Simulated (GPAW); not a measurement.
# Energy-loss spectra of Mg2Ge at finite momentum

What would EELS show for Mg2Ge at finite q? The cell comes from an older database entry, whose edges can differ from later determinations, mostly by under a per cent.

Calculated with GPAW 26.7.0; DFT, PBE, plane-wave PAW (GPAW data sets), scalar-relativistic, RPA, finite momentum transfer.

The database entry behind the starting cell differs from later determinations by our own check (0.1 to 0.3 % short, probably kX units), so it need not match the best structure at ambient conditions.

## (1) Set-up

It takes space group Fm-3m (No. 225, cubic). Conventional cell: a = 6.378 Å, b = 6.378 Å, c = 6.378 Å, α = 90.00°, β = 90.00°, γ = 90.00°. Nearest to Ge lie 8 Mg at 2.76 Å. Mg has 4 Ge at 2.76 Å nearest. Farther neighbours are not listed.

## (2) Ground state

The self-consistent density comes first; it also tells whether there is a gap, which decides the occupations and the need for a Drude term.

This step: DFT, PBE, plane-wave PAW (GPAW data sets), scalar-relativistic, ground state (GPAW 26.7.0).

The input, gs.py:

```python
from ase import Atoms
from ase.dft.bandgap import bandgap
from gpaw import GPAW, PW, FermiDirac

atoms = Atoms(['Ge', 'Mg', 'Mg'],
              cell=[[0.000000000000, 3.189000000000, 3.189000000000],
                    [3.189000000000, 0.000000000000, 3.189000000000],
                    [3.189000000000, 3.189000000000, 0.000000000000]],
              scaled_positions=[[0.000000000000, 0.000000000000, 0.000000000000],
                                [0.750000000000, 0.750000000000, 0.750000000000],
                                [0.250000000000, 0.250000000000, 0.250000000000]],
              pbc=[True, True, True])
atoms.calc = GPAW(mode=PW(500), xc='PBE', kpts={'size': (6, 6, 6), 'gamma': True},
                  occupations=FermiDirac(0.05), maxiter=150, txt='gs.txt')
print('energy (eV)', atoms.get_potential_energy())
print('Fermi level (eV)', atoms.calc.get_fermi_level())
print('valence electrons', atoms.calc.get_number_of_electrons())
print('gap (eV)', bandgap(atoms.calc, output=None)[0])
print('direct gap (eV)', bandgap(atoms.calc, direct=True, output=None)[0])
atoms.calc.write('gs.gpw')
```

Launch:

```
OMP_NUM_THREADS=1 python gs.py
```

Numbers of over 12 decimals in the logs are rounded to 6 here.

Output:

```text
__  _  _
 | _ |_)|_||  |
 |__||  | ||/\| - 26.7.0

Versions:
  Python: 3.12.14
  ASE:    3.29.0
  Numpy:  2.5.5
  Scipy:  1.18.1
  Libxc:  7.0.0

Input parameters:
  mode=PW(ecut=500.0),
  kpts=MonkhorstPack(size=(6, 6, 6), gamma=True),
  maxiter=150,
  occupations=Occupations(name='fermi-dirac', width=0.05, fixmagmom=False),
  xc=XC(name='PBE')

Diagonalizing LCAO Hamiltonian
Converting LCAO to pw mode

[...]
|         17 |        11.637 |     0.000 |
|         18 |        11.637 |     0.000 |

Gap: 0.126 eV
Transition (v -> c):
  (s=0, k=0, n=11, [0.00, 0.00, 0.00]) -> (s=0, k=12, n=12, [0.50, 0.50, 0.00])
Direct/indirect transitions are different
Direct gap: 1.080 eV
Transition at: (s=0, k=0, n=11, [0.00, 0.00, 0.00])

--- standard output ---
energy (eV) -8.521461
Fermi level (eV) 4.619851
valence electrons 24.0
gap (eV) 0.125709
direct gap (eV) 1.079950
[key lines of the parts left out:]
Converged in 8 steps
Free energy:      -8.522263
dipole moment: (-20.793752, -20.793752, -20.793752)  # |e|*Ang
```

The job ended after 8.4 s (1 thread of Arm Neoverse V2, shared host; peak memory 0.15 GiB).

Read-outs, printed or worked out from the files:

| Item | Value |
| --- | --- |
| energy | -8.521 eV |
| Fermi energy | 4.620 eV |
| electrons | 24 |

The gap, 0.13 eV, is so small that the occupations stay smeared.

## (3) Bands for the response

The response needs many more empty bands than the density does.

This step: DFT, PBE, plane-wave PAW (GPAW data sets), scalar-relativistic, bands at fixed density (GPAW 26.7.0).

The input, nscf.py:

```python
from ase.dft.bandgap import bandgap
from gpaw import GPAW, FermiDirac

calc = GPAW('gs.gpw').fixed_density(kpts={'size': (18, 18, 18), 'gamma': True}, nbands=50, convergence={'bands': 44},
                                    occupations=FermiDirac(0.05), txt='nscf.txt')
print('gap (eV)', bandgap(calc, output=None)[0])
print('direct gap (eV)', bandgap(calc, direct=True, output=None)[0])
print('top band over the Fermi level (eV)', min(calc.get_eigenvalues(kpt=k)[43] for k in range(len(calc.get_ibz_k_points()))) - calc.get_fermi_level())
calc.write('full.gpw', mode='all')
```

Launch:

```
OMP_NUM_THREADS=1 python nscf.py
```

Output:

```text
Diagonalizing LCAO Hamiltonian
Converting LCAO to pw mode
convergence criteria:
- Maximum integral of absolute [eigenst]ate change: 4e-08 eV^2 / valence electron
maximum number of iterations: 150

SCF iterations
|iter     |      energy | eigst |  dens |
|iter:   1||             | +3.58 |       |
|iter:   2||             | +2.37 |       |
|iter:   3||             | +1.57 |       |
[...]
|iter:  12||             | -6.60 |       |
|iter:  13||             | -7.22 |       |
|iter:  14||             | -7.62c|       |
SCF steps: 14
  __  _  _
 | _ |_)|_||  |
 |__||  | ||/\| - 26.7.0

Versions:
  Python: 3.12.14
  ASE:    3.29.0
  Numpy:  2.5.5
  Scipy:  1.18.1
  Libxc:  7.0.0

Input parameters:
  mode=PW(ecut=500.0),
  convergence={'bands': 44},
  gpts=array([24, 24, 24]),
  kpts=MonkhorstPack(size=(18, 18, 18), gamma=True),
  maxiter=150,
  nbands=50,
  occupations=Occupations(name='fermi-dirac', width=0.05, fixmagmom=False),
  parallel={},
  xc=XC(name='PBE')

--- standard output ---
gap (eV) 0.125709
direct gap (eV) 1.079950
top band over the Fermi level (eV) 27.670324
```

It took 5.5 min on 1 thread; peak memory 0.48 GiB.

## (4) Loss at finite momentum

The inverse dielectric function at finite momentum is what electrons and inelastic X-rays measure.

This step: DFT, PBE, plane-wave PAW (GPAW data sets), scalar-relativistic, RPA, finite momentum transfer (GPAW 26.7.0).

The input, eels.py:

```python
import numpy as np
from gpaw.response.df import DielectricFunction

df = DielectricFunction('full.gpw', frequencies={'type': 'nonlinear', 'domega0': 0.03, 'omega2': 8},
                        ecut=80,
                        eta=0.2,
                        nbands=44,
                        txt='df.txt')
for i, q_c in enumerate([[0.0555555556, 0.0000000000, 0.0000000000], [0.1666666667, 0.0000000000, 0.0000000000], [0.3333333333, 0.0000000000, 0.0000000000], [0.5000000000, 0.0000000000, 0.0000000000], [0.7777777778, 0.0000000000, 0.0000000000], [1.0000000000, 0.0000000000, 0.0000000000]]):
    df.get_eels_spectrum(xc='RPA', q_c=np.array(q_c), filename=f'eels_{i}.csv')
```

Launch:

```
OMP_NUM_THREADS=1 python eels.py
```

Output:

```text
Using integrator: PointIntegrator
NonLinearFrequencyDescriptor(from 0.000 to 106.549 eV, 546 points)
Nonperiodic BCs:  [False False False]
Using integrator: PointIntegrator
NonLinearFrequencyDescriptor(from 0.000 to 106.549 eV, 546 points)
Nonperiodic BCs:  [False False False]
Using integrator: PointIntegrator

Calculating chi0 body with:
    Ground state adapter containing:
    Number of spins: 1
    Number of kpoints: 5832
    Number of irreducible kpoints: 195
    Number of completely occupied states: 9
    Number of partially occupied states: 14

    Linear response parametrization:
    q_c: [0.0555555556, 0.0, 0.0]
    Number of frequency points: 546
    Planewave cutoff: 80.0
    Number of bands: 44
    Number of planewaves: 113
    Broadening (eta): 0.2

Integrating chi0 body.

Symmetries of q_c:
    Direct symmetries (Uq -> q): 6
    Indirect symmetries (TUq -> q): 0
In total 6 allowed symmetries.

1140 groups of equivalent kpoints. 80.452675% reduction.

Integral kind: spectral function
```

The job ended after 10 min (1 thread; peak memory 0.55 GiB).

Read-outs, printed or worked out from the files:

```
centre of weight of the strongest loss peak in the window : 12.81 eV
```

The momentum lies along (-0.58, 0.58, 0.58); shown as far as the bands summed reach, 28 eV. Loss function −Im 1/ε(q,E) against energy loss; read off at these points:

```csv
energy loss (eV),q = 0.09 Å⁻¹,q = 0.28 Å⁻¹,q = 0.57 Å⁻¹,q = 0.85 Å⁻¹,q = 1.33 Å⁻¹
0.0,0,0,0,0,0
1.0,0.00452,0.00370,0.00380,0.00416,0.00260
2.0,0.0176,0.0122,0.0110,0.00990,0.00835
3.0,0.0405,0.0311,0.0211,0.0173,0.0242
4.0,0.0650,0.0566,0.0384,0.0372,0.0534
5.0,0.0959,0.0862,0.0661,0.0580,0.115
6.0,0.130,0.127,0.104,0.122,0.156
7.0,0.169,0.158,0.134,0.155,0.178
8.0,0.217,0.213,0.191,0.188,0.188
9.0,0.313,0.302,0.307,0.255,0.212
10.0,0.540,0.495,0.496,0.438,0.254
11.0,1.13,0.983,0.820,0.643,0.324
12.0,2.93,2.51,1.40,0.755,0.401
12.8,5.48,4.54,2.07,0.880,0.448
13.0,5.24,4.52,2.27,0.938,0.437
14.0,2.05,2.62,2.90,1.33,0.429
14.3,1.88,2.24,2.90,1.55,0.451
15.0,1.40,1.62,2.55,1.97,0.550
15.7,1.09,1.23,1.93,2.22,0.642
16.0,0.920,1.05,1.68,2.18,0.712
17.0,0.606,0.706,1.06,1.98,0.902
18.0,0.447,0.543,0.817,1.59,1.15
19.0,0.376,0.430,0.579,0.892,1.23
20.0,0.366,0.367,0.411,0.593,1.34
21.0,0.308,0.295,0.290,0.392,1.23
22.0,0.251,0.239,0.207,0.266,0.955
23.0,0.183,0.160,0.154,0.189,0.613
24.0,0.121,0.106,0.108,0.133,0.409
25.0,0.0932,0.0850,0.0879,0.110,0.329
26.0,0.0805,0.0753,0.0755,0.0905,0.236
27.0,0.0587,0.0658,0.0606,0.0737,0.197
```

The loss function −Im 1/ε(q,E) (q = 0.09 Å⁻¹) has its highest peak at 12.8 eV.

## (5) What came out

```yaml
centre_of_weight_of_the_strongest_loss_peak_in_the_window: 12.8 eV
```

What this shows: At q = 0.09 Å⁻¹ the loss function has distinct maxima near 12.8 eV. Heights and fine structure depend on the k-mesh and the broadening typed. The window ends at 28 eV, and stronger loss can lie above it. 

[Machine, clock and banner lines and Python warnings are left out of the logs.]

[Logs are printed without paths, hosts, clocks, repeated set-up lines and the standing remarks that a program may print on its own settings, such as how far it seeks lower states.]

[Hosts, paths, dates, database ids (printed as entryN), source tags and the programs' standing remarks are cut or masked in the printed files.]
